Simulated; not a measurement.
# Angle-resolved view of the (100) face of CsCl-type AlCo (slab Al3Co4), part 2 of 2

Aim: the bands that angle-resolved photoemission would see on the (100) face of CsCl-type AlCo (slab Al3Co4), and the vacuum level.

DFT, r2SCAN, plane-wave PAW, default files, scalar-relativistic (the session's first sound run).

So far, work function, upper face (eV): step 3 (relaxing the atoms) 4.37.

### Step 4. Layer-resolved bands, DOS and potential (continued)

This run's widths, added to any smearing of the DOS itself: Gaussian 0.3 eV, Lorentzian 0.05 eV. Table of intensity by binding energy, zero at the Fermi level; values in % of the maximum within 13 eV:

| binding energy (eV) | 21.2 eV | 40.8 eV | 1486.7 eV | 2984.3 eV | 8047.8 eV |
| --- | --- | --- | --- | --- | --- |
| -1.0 | 0.302 | 0.303 | 0.295 | 0.311 | 0.371 |
| -0.5 | 0.553 | 0.557 | 0.541 | 0.576 | 0.715 |
| 0.0 | 5.31 | 5.25 | 5.33 | 6.55 | 11.4 |
| 0.5 | 30.4 | 33.8 | 28.7 | 30.3 | 36.8 |
| 1.0 | 84.8 | 83.3 | 82.7 | 83.2 | 84.3 |
| 1.5 | 99.4 | 88.9 | 99.5 | 99.2 | 96.5 |
| 2.0 | 91.0 | 94.2 | 88.3 | 90.1 | 99.3 |
| 2.5 | 39.2 | 39.5 | 38.4 | 39.8 | 45.8 |
| 3.0 | 56.5 | 65.8 | 51.9 | 49.3 | 39.3 |
| 3.5 | 39.9 | 42.7 | 38.5 | 41.6 | 52.7 |
| 4.0 | 25.2 | 25.4 | 25.8 | 32.7 | 59.4 |
| 4.5 | 9.41 | 8.58 | 10.4 | 16.2 | 37.2 |
| 5.0 | 6.80 | 5.37 | 7.86 | 13.4 | 32.8 |
| 5.5 | 8.05 | 5.42 | 9.69 | 18.3 | 47.1 |
| 6.0 | 6.47 | 4.05 | 8.06 | 16.6 | 45.1 |
| 6.5 | 5.64 | 3.19 | 7.36 | 16.7 | 47.9 |
| 7.0 | 3.69 | 1.99 | 4.97 | 12.0 | 35.6 |
| 7.5 | 3.68 | 1.83 | 5.30 | 13.6 | 42.2 |
| 8.0 | 3.08 | 1.46 | 4.62 | 12.3 | 39.3 |
| 8.5 | 2.94 | 1.33 | 4.63 | 12.8 | 42.0 |
| 9.0 | 1.66 | 0.765 | 2.76 | 7.77 | 26.3 |
| 9.5 | 1.98 | 0.843 | 3.50 | 10.2 | 35.2 |
| 10.0 | 1.57 | 0.636 | 2.90 | 8.57 | 30.2 |
| 10.5 | 0.899 | 0.341 | 1.78 | 5.38 | 19.4 |
| 11.0 | 0.781 | 0.297 | 1.76 | 5.42 | 19.8 |
| 11.5 | - | 0.0626 | 0.270 | 0.790 | 2.84 |
| 12.0 | - | 0.0271 | 0.0473 | 0.1000 | 0.300 |
| 12.5 | - | 0.0230 | 0.0342 | 0.0644 | 0.178 |
| 13.0 | - | 0.0202 | 0.0278 | 0.0489 | 0.127 |

Maxima picked by a test of local sharpness, so broad peaks and shoulders can be missing; peaks within 0.45 eV of a curve's cut are left out. Valence peaks, by row:

| photon energy (eV) | binding energy (eV) | height (% of the maximum within 13 eV) | main shell | its share (%) |
| --- | --- | --- | --- | --- |
| 21.2 | 6.55 | 5.737 | Al 3s | 53.59 |
| 21.2 | 5.45 | 8.197 | Co 3d | 56.34 |
| 21.2 | 3.05 | 57.53 | Co 3d | 97.03 |
| 21.2 | 1.8 | 100 | Co 3d | 97.31 |
| 21.2 | 1.4 | 99.95 | Co 3d | 97.07 |
| 40.8 | 3.05 | 67.3 | Co 3d | 98.41 |
| 40.8 | 1.85 | 100 | Co 3d | 98.66 |
| 40.8 | 1.2 | 91.79 | Co 3d | 98.43 |
| 1487 | 7.7 | 5.822 | Al 3s | 58.86 |
| 1487 | 6.55 | 7.484 | Al 3s | 53.7 |
| 1487 | 5.45 | 9.837 | Co 3d | 46.67 |
| 1487 | 3.05 | 52.71 | Co 3d | 95.93 |
| 1487 | 1.4 | 100 | Co 3d | 95.26 |
| 2984 | 10.85 | 5.914 | Co 4s | 60.5 |
| 2984 | 9.55 | 10.26 | Co 4s | 51.13 |
| 2984 | 8.45 | 12.92 | Al 3s | 55.86 |
| 2984 | 7.7 | 15.21 | Al 3s | 59.67 |
| 2984 | 6.55 | 17.1 | Al 3s | 62.32 |
| 2984 | 5.45 | 18.47 | Al 3s | 50.07 |
| 2984 | 3.05 | 50.32 | Co 3d | 89.42 |
| 2984 | 1.4 | 100 | Co 3d | 86.01 |
| 8048 | 10.85 | 21.58 | Co 4s | 70.62 |
| 8048 | 9.55 | 35.62 | Co 4s | 62.5 |
| 8048 | 8.45 | 42.3 | Co 4s | 51.91 |
| 8048 | 7.75 | 47.93 | Al 3s | 52.26 |
| 8048 | 6.55 | 48.95 | Al 3s | 60.24 |
| 8048 | 5.9 | 46.39 | Al 3s | 57.64 |
| 8048 | 5.5 | 47.44 | Al 3s | 54.24 |
| 8048 | 3.9 | 61.54 | Co 4s | 58.9 |
| 8048 | 2 | 100 | Co 4s | 52.76 |
| 8048 | 1.35 | 98.44 | Co 3d | 47.18 |

From the Fermi level. The planar mean, electrostatic potential by z:

| z (Å) | planar mean, electrostatic potential (eV) |
| --- | --- |
| 0 | 4.38 |
| 1 | 4.38 |
| 2 | 4.38 |
| 3 | 4.38 |
| 4 | 4.30 |
| 5 | 3.27 |
| 6 | -9.68 |
| 7 | -6.33 |
| 8 | -5.74 |
| 9 | -11.1 |
| 10 | -7.58 |
| 11 | -5.94 |
| 12 | -12.9 |
| 13 | -6.02 |
| 14 | -5.78 |
| 15 | -12.7 |
| 16 | 0.524 |
| 17 | 4.10 |
| 18 | 4.36 |
| 19 | 4.38 |
| 20 | 4.38 |
| 21 | 4.38 |

The intensity has structure finer than the step of the table below, so its rows give means over 0.5 eV, whole bins alone (the curve runs from -13.1 to 1.43 eV). Peaks (eV: height): Co L-alpha -1.48: 99.9; Al K-beta -3.88: 99.7; Al K-beta, E along x -3.88: 97.1; Al K-beta, E along y -3.88: 97.1; Al K-beta, E along z -3.77: 105, -1.88: 88.0.

Shapes are the site's partial DOS without matrix elements, which overweights lines from ligand s bands. Table of intensity by emission energy less the core level's binding energy, zero at the Fermi level; means over each step; values in % of the unpolarised maximum:

| emission energy less the core level's binding energy (eV) | Co L-alpha | Al K-beta | Al K-beta, E along x | Al K-beta, E along y | Al K-beta, E along z | Al L2,3 |
| --- | --- | --- | --- | --- | --- | --- |
| -12.5 | 0.187 | 0.808 | 0.839 | 0.839 | 0.746 | 0.0149 |
| -12.0 | 0.209 | 1.08 | 1.13 | 1.13 | 0.999 | 0.0262 |
| -11.5 | 0.235 | 1.85 | 1.88 | 1.88 | 1.80 | 2.66 |
| -11.0 | 0.269 | 4.03 | 4.26 | 4.26 | 3.58 | 16.8 |
| -10.5 | 0.314 | 7.06 | 7.85 | 7.85 | 5.47 | 19.0 |
| -10.0 | 0.379 | 11.3 | 12.1 | 12.1 | 9.76 | 31.7 |
| -9.5 | 0.472 | 15.8 | 17.6 | 17.6 | 12.2 | 38.8 |
| -9.0 | 0.595 | 18.7 | 21.5 | 21.5 | 13.0 | 33.5 |
| -8.5 | 0.785 | 24.0 | 27.3 | 27.3 | 17.4 | 57.8 |
| -8.0 | 1.07 | 28.2 | 32.4 | 32.4 | 19.9 | 62.0 |
| -7.5 | 1.49 | 32.6 | 38.5 | 38.5 | 20.8 | 67.9 |
| -7.0 | 2.08 | 34.0 | 39.7 | 39.7 | 22.5 | 62.0 |
| -6.5 | 3.14 | 41.3 | 45.1 | 45.1 | 33.7 | 81.3 |
| -6.0 | 4.64 | 45.4 | 43.6 | 43.6 | 48.9 | 74.6 |
| -5.5 | 6.47 | 49.7 | 47.9 | 47.9 | 53.2 | 75.2 |
| -5.0 | 8.13 | 51.1 | 48.8 | 48.8 | 55.9 | 42.4 |
| -4.5 | 12.7 | 63.5 | 60.9 | 60.9 | 68.7 | 37.7 |
| -4.0 | 25.5 | 92.6 | 90.0 | 90.0 | 97.6 | 36.8 |
| -3.5 | 40.8 | 91.2 | 87.5 | 87.5 | 98.4 | 30.2 |
| -3.0 | 51.5 | 70.5 | 69.1 | 69.1 | 73.3 | 12.4 |
| -2.5 | 55.2 | 51.8 | 42.1 | 42.1 | 71.2 | 9.25 |
| -2.0 | 85.1 | 51.8 | 35.5 | 35.5 | 84.2 | 15.6 |
| -1.5 | 98.7 | 55.2 | 43.4 | 43.4 | 78.6 | 16.4 |
| -1.0 | 79.6 | 52.7 | 40.0 | 40.0 | 78.0 | 19.9 |
| -0.5 | 38.2 | 37.1 | 29.5 | 29.5 | 51.8 | 8.06 |
| 0.0 | 13.2 | 17.4 | 13.8 | 13.8 | 22.4 | 2.56 |
| 0.5 | 5.12 | 5.60 | 4.46 | 4.46 | 7.26 | 0.0229 |
| 1.0 | 2.87 | 2.89 | 2.38 | 2.38 | 3.78 | 0.0101 |

Sums over each group's atoms; left-over states aren't shared out by site. Site centres, by row:

| group | element | shell | occupied states | centre of occupied part (eV) | centre up to the window's top (eV) |
| --- | --- | --- | --- | --- | --- |
| layer 1 | Co | 4s | 0.6671 | -3.766 | -1.768 |
| layer 1 | Co | 3d | 7.816 | -2.175 | -1.521 |
| layer 2 | Al | 3s | 0.9135 | -6.332 | -5.454 |
| layer 2 | Al | 3p | 2.455 | -4.14 | -3.066 |
| layer 3 | Co | 4s | 0.5198 | -6.387 | -5.156 |
| layer 3 | Co | 3d | 8.157 | -2.093 | -1.707 |
| middle | Al | 3s | 0.85 | -6.652 | -5.981 |
| middle | Al | 3p | 2.273 | -4.576 | -3.524 |
| other layers | Co | 4s | 1.187 | -4.914 | -3.028 |
| other layers | Co | 3d | 15.97 | -2.133 | -1.613 |
| other layers | Al | 3s | 0.9135 | -6.332 | -5.454 |
| other layers | Al | 3p | 2.455 | -4.14 | -3.066 |

Window up to 2.8 eV. Shell moments, by row:

| element | shell | occupied states an atom | centre of occupied part (eV) | rms width of occupied part (eV) | centre up to the window's top (eV) | rms width up to the window's top (eV) |
| --- | --- | --- | --- | --- | --- | --- |
| Co | 4s | 0.5934 | -4.914 | 3.248 | -3.028 | 4.121 |
| Co | 4p* | 0.2039 | -2.362 | 2.017 | -0.5727 | 2.576 |
| Co | 3d | 7.986 | -2.133 | 1.202 | -1.613 | 1.661 |
| Al | 3s | 0.8923 | -6.433 | 2.406 | -5.617 | 3.337 |
| Al | 3p | 2.395 | -4.278 | 2.456 | -3.209 | 3.162 |

Shapes are the site's partial DOS without matrix elements, which overweights lines from ligand s bands. Emission peaks, by row:

| line | energy (eV) | height (%) |
| --- | --- | --- |
| Co L-alpha | -3 | 52.89 |
| Co L-alpha | -1.5 | 100 |
| Al K-beta | -5.4 | 50.52 |
| Al K-beta | -3.85 | 100 |
| Al K-beta, E along x | -6.5 | 46.76 |
| Al K-beta, E along x | -5.35 | 48.81 |
| Al K-beta, E along x | -3.85 | 97.37 |
| Al K-beta, E along x | -1.4 | 45.19 |
| Al K-beta, E along y | -6.5 | 46.76 |
| Al K-beta, E along y | -5.35 | 48.81 |
| Al K-beta, E along y | -3.85 | 97.37 |
| Al K-beta, E along y | -1.4 | 45.19 |
| Al K-beta, E along z | -7.7 | 21.38 |
| Al K-beta, E along z | -5.45 | 54.02 |
| Al K-beta, E along z | -3.8 | 105.5 |
| Al K-beta, E along z | -1.9 | 88.12 |
| Al K-beta, E along z | -1.05 | 82.08 |
| Al L2,3 | -9.6 | 41.18 |
| Al L2,3 | -8.4 | 62.88 |
| Al L2,3 | -7.75 | 82.13 |
| Al L2,3 | -7 | 61.22 |
| Al L2,3 | -6.55 | 100 |
| Al L2,3 | -5.95 | 87.29 |
| Al L2,3 | -5.45 | 83.3 |
| Al L2,3 | -4.4 | 40.46 |

The spectra weight each projected shell by its atomic cross section (Dirac–Hartree–Slater) and angular factor, for linear light with the analyser at 0° from the polarisation. Broadening, on top of any smearing of the DOS itself: a Gaussian of 0.3 eV and a Lorentzian of 0.05 eV plus 0 times the binding energy (full widths), Fermi edge at 300 K. Each atom is damped by exp[−depth/(λ cos θ)], θ = 60° from the normal, λ from the universal curve. Curves are cut 10 eV under the photon energy, above any shell that the free atom's threshold puts out of reach, or at the lower edge of the window: 11.2 eV at 21.2 eV, 13.1 eV at 40.8 eV, 13.1 eV at 1486.7 eV, 13.1 eV at 2984.3 eV and 13.1 eV at 8047.8 eV. A star in tables and legends marks shells that hold the states left over by the projection (1.6 % of the filled ones), a stand-in for orbitals that the files don't project on. Dipole terms alone, which is rough above 3 keV; no background, satellites or final-state effects.

Share of each shell in the spectrum's area (%), by photon energy:

| shell | 21.2 eV | 40.8 eV | 1486.7 eV | 2984.3 eV | 8047.8 eV |
| --- | --- | --- | --- | --- | --- |
| Co 4s | 1.5 | 0.9 | 6.5 | 18.9 | 49.6 |
| Co 3d | 90.0 | 95.2 | 84.3 | 62.9 | 21.2 |
| Al 3s | 5.7 | 1.8 | 7.3 | 16.1 | 27.7 |
| Al 3p | 1.7 | 2.1 | 1.4 | 1.4 | 0.7 |

Cross sections used, in Mb an electron:

| shell | 21.2 eV | 40.8 eV | 1486.7 eV | 2984.3 eV | 8047.8 eV |
| --- | --- | --- | --- | --- | --- |
| Co 4s | 0.043 | 0.056 | 3.4e-4 | 8.2e-5 | 8.6e-6 |
| Co 3d | 0.70 | 1.3 | 5.2e-4 | 3.7e-5 | 6.0e-7 |
| Al 3s | 0.15 | 0.15 | 3.5e-4 | 6.3e-5 | 4.3e-6 |
| Al 3p | 0.070 | 0.10 | 4.0e-5 | 3.8e-6 | 1.0e-7 |

Regions along c: top from 12.9 to 19.1 Å, middle from 8.6 to 12.9 Å.

The largest force component on a free atom is 0.060 eV/Å, so the geometry isn't quite at rest for these settings. At the Fermi level the DOS is 1.68 states/eV a cell, and on the broadened curves Co 3d holds 60 % of the total there.

### Step 5. With LDA

This step: DFT, LDA, plane-wave PAW, default files, scalar-relativistic.

The run is repeated with LDA on the same cell, to see how much the levels hang on the functional.

Input file input.yaml:

```yaml
crystal:
  lattice:
    - [2.81940321, 0.0, 0.0]
    - [0.0, 2.81940321, 0.0]
    - [0.0, 0.0, 21.45820963]
  atoms:
    - { symbol: Co, position: [0.5, 0.5, 0.7053334075], spin: 2.0 }
    - { symbol: Al, position: [1.0, 1.0, 0.6338388241] }
    - { symbol: Co, position: [0.5, 0.5, 0.565695211], spin: 2.0 }
    - { symbol: Al, position: [1.0, 1.0, 0.5] }
    - { symbol: Co, position: [0.5, 0.5, 0.434304789], spin: 2.0 }
    - { symbol: Al, position: [1.0, 1.0, 0.3661611759] }
    - { symbol: Co, position: [0.5, 0.5, 0.2946665925], spin: 2.0 }
magnetization:
  spin_polarized: true
kpoints:
  mp_grid: { grid: [14, 14, 1] }
scf:
  occupations: { method: fermi_dirac, width: 0.05 }
  n_extra_bands: 8
hamiltonian:
  xc: lda
  pseudopotentials: { kind: paw }
output:
  forces: true
  write_potential: true
  volumetric_format: []
  eigenstates:
    kpoints:
      - [0.5, 0.5, 0.0]
      - [0.475, 0.475, 0.0]
      - [0.45, 0.45, 0.0]
      - [0.425, 0.425, 0.0]
      - [0.4, 0.4, 0.0]
      - [0.375, 0.375, 0.0]
      # [... 40 more points ...]
      - [0.5, 0.42857143, 0.0]
      - [0.5, 0.46428571, 0.0]
    e_range: [-8.0, 4.0]
    unfold:
      supercell_matrix: [[1, 0, 0], [0, 1, 0], [0, 0, 1]]
      layers:
        axis: 3
        edges: [0.108258, 0.400233, 0.400333, 0.599667, 0.599767, 0.891741]
```

Command:

```console
dft run input.yaml --threads 4 --pin off --max-ram 8192MiB --backend cpu --events-out ev --progress --plain --runs-dir out
```

Elapsed: 46 s, on 4 threads of AMD EPYC 7B13 (Zen 3), shared host; peak memory 0.82 GiB; 2.8 min of CPU time.

This step gave:

| Quantity | Value |
| --- | --- |
| free energy | -21789.4522 eV |
| energy at zero smearing | -21789.4198 eV |
| smearing term TS | 0.06474 eV |
| Fermi energy | 4.359 eV |
| magnetization | 2.957 μB |
| absolute magnetization | 3.315 μB |
| site moments | 1.373, -0.02609, 0.1157, -0.004939, 0.1157, -0.02609, 1.373 μB |
| work function, upper face | 4.891 eV |
| work function, lower face | 4.891 eV |

A(k,E), total, spin up over k along the path and E. Zero: Fermi level.

Ten even steps from '_' (0.0 eV⁻¹) to '@' (14.8 eV⁻¹), each cell a mean:
```
::::--::....__..________________....____________..______::::
==--..____....____________________............______....::--
..______..__..__________________________..........____....::
______......____________..____________________________....__
__....____..______..____________....______________....______
........______________......________..__________..........::
......________..______________________..::::::--==--::::....
==--....__........______________............--::........--==
----====::____..--**##%%##%%%%**++------++**==--::..::==----
::--==**@@@@%%@@%%##########**####%%%%%%**++++==++****==--::
::::::----++**++==--::......::::--====----========++--::::::
..........::::--------::::::----------==++++++++==--::......
------========----------------==--::____..........::::::::--
======----..__....______________..::::..__________..::--====
::::..______________....__......____::..........__....::::::
......________________________________..________....::......
....____________________________________......::..::..__....
________________________________________..::....::....______
______________________......____________..........__________
__________________________________________..________________
____________________________________________________________
____________________________________________________________
```
Columns: k along the path (Å⁻¹) from 0 to 3.80; rows upwards: E (eV) from -7.7 to 3.49.

Peaks of A(k,E) at the labelled points: for each region the eleven nearest the zero at most, each over 6 % of that point's highest, and the highest may be left out; weight and spread sum the levels within three half widths or 0.3 eV, so near peaks share levels. Peaks of the spectral function, the first 40 of 99 rows:

| point | weight on | E (eV) | A (1/eV) | weight near the peak | rms spread of levels (eV) |
| --- | --- | --- | --- | --- | --- |
| M | total | -2.54 | 16.06 | 6 | 0.114 |
| M | total | -2.14 | 5.689 | 2 | 0.148 |
| M | total | -1.6 | 10.29 | 4 | 0.084 |
| M | total | -1.46 | 10.46 | 4 | 0.084 |
| M | total | -1.06 | 11.38 | 4 | 0.068 |
| M | total | -0.94 | 11.46 | 4 | 0.068 |
| M | total | -0.34 | 15.6 | 10 | 0.172 |
| M | total | -0.12 | 16.62 | 7 | 0.108 |
| M | total | 0.26 | 5.953 | 1 | 0 |
| M | total | 0.6 | 9.982 | 6 | 0.128 |
| M | total | 0.86 | 16.85 | 6 | 0.128 |
| M | top | -2.46 | 5.193 | 1.716 | 0.059 |
| M | top | -2.14 | 2.207 | 0.891 | 0.148 |
| M | top | -1.6 | 2.862 | 1.204 | 0.083 |
| M | top | -1.46 | 3.383 | 1.204 | 0.083 |
| M | top | -1.06 | 3.168 | 1.134 | 0.068 |
| M | top | -0.94 | 3.333 | 1.134 | 0.068 |
| M | top | -0.44 | 5.674 | 2.274 | 0.098 |
| M | top | 0.26 | 1.536 | 0.285 | 0 |
| M | top | 0.6 | 2.488 | 1.964 | 0.113 |
| M | top | 0.86 | 6.214 | 1.964 | 0.113 |
| M | top | 2.68 | 5.332 | 2.269 | 0.087 |
| M | middle | -2.54 | 6.399 | 2.199 | 0.112 |
| M | middle | -2.14 | 1.273 | 0.217 | 0.123 |
| M | middle | -1.62 | 4.568 | 1.591 | 0.083 |
| M | middle | -1.46 | 3.692 | 1.591 | 0.083 |
| M | middle | -1.06 | 5.036 | 1.731 | 0.068 |
| M | middle | -0.94 | 4.791 | 1.731 | 0.068 |
| M | middle | -0.62 | 3.513 | 1.29 | 0.138 |
| M | middle | -0.12 | 14.34 | 4.826 | 0.089 |
| M | middle | 0.26 | 2.879 | 0.43 | 0 |
| M | middle | 0.6 | 5.004 | 2.07 | 0.139 |
| M | middle | 0.86 | 4.42 | 2.07 | 0.139 |
| Γ | total | -1.46 | 21.29 | 8 | 0.082 |
| Γ | total | -1.38 | 20.06 | 12 | 0.151 |
| Γ | total | -1.12 | 22.89 | 14 | 0.173 |
| Γ | total | -0.94 | 22.17 | 11 | 0.136 |
| Γ | total | -0.62 | 15.04 | 6 | 0.126 |
| Γ | total | -0.06 | 24.47 | 6 | 0.01 |
| Γ | total | 0.46 | 9.281 | 3 | 0.119 |

From the Fermi level. Table of planar mean, electrostatic potential by z:

| z (Å) | planar mean, electrostatic potential (eV) |
| --- | --- |
| 0 | 4.89 |
| 1 | 4.89 |
| 2 | 4.89 |
| 3 | 4.88 |
| 4 | 4.79 |
| 5 | 3.69 |
| 6 | -9.37 |
| 7 | -5.84 |
| 8 | -5.74 |
| 9 | -11.1 |
| 10 | -7.48 |
| 11 | -5.98 |
| 12 | -12.9 |
| 13 | -6.04 |
| 14 | -5.55 |
| 15 | -12.2 |
| 16 | 0.850 |
| 17 | 4.58 |
| 18 | 4.87 |
| 19 | 4.89 |
| 20 | 4.89 |
| 21 | 4.89 |

Levels are drawn here with a half width of 0.08 eV, so heights of A(k,E) don't compare between steps with other widths.

Side by side:

| quantity | this run | base run | difference |
| --- | --- | --- | --- |
| work function, upper face (eV) | 4.8906 | 4.3841 | 0.506 |
| work function, lower face (eV) | 4.8906 | 4.3841 | 0.506 |

The two runs differ clearly in the work function, upper face: 4.89 eV against 4.38 eV.

The cell carries a net spin moment of 2.96 μB and an absolute one of 3.31 μB.

### Step 6. Summary of results

```json
{
  "work function": "4.38 eV",
  "Co 3d centre of the filled part above −10 eV, from the plotted curve, layer 3": "-2.09 eV",
  "Co 3d centre of the filled part above −10 eV, from the plotted curve, layer 1": "-2.17 eV"
}
```

The Fermi level of the (100) face of CsCl-type AlCo (slab Al3Co4) lies 4.38 eV below the vacuum. Only the strongest levels a point were stored, too few to count surface states. At 21.2 eV the valence spectrum has its highest listed peaks within 10.8 eV at 1.4 eV (Co 3d), 1.8 eV (Co 3d) and 3.0 eV (Co 3d). At 1486.7 eV the valence spectrum has its highest listed peaks within 12.7 eV at 1.4 eV (Co 3d) and 3.0 eV (Co 3d). The shell named is the one with most of the intensity, cross sections included, not always the one with most states there. In the main run, from 1486.7 eV towards hard X-rays the Co 4s share grows by 43 points, as its cross section falls more slowly with photon energy than those of the shells it gains on. With LDA, the work function moves from 4.38 to 4.89 eV. The state is magnetic, reached from one typed start. The structure comes from a computed Materials Project entry, not from a measurement. Small or evenly spaced maxima in the DOS and spectra can be ripples of the k-mesh or the slab's few quantum-well levels. r²SCAN tends to overstate moments in itinerant metals. The slab's own atoms span 8.8 Å, so bulk bands appear as a few quantum-well levels, and states of the two faces can mix.

[Logs are printed without paths, hosts, clocks, repeated set-up lines and the standing remarks that a program may print on its own settings, such as how far it seeks lower states.]

[Hosts, paths, dates, database ids (printed as entryN), source tags and the programs' standing remarks are cut or masked in the printed files.]

[Maps of the electrostatic potential energy from the program leave out the sawtooth potential of an applied field or a dipole correction, so their vacuum need not be flat; work functions include it.]
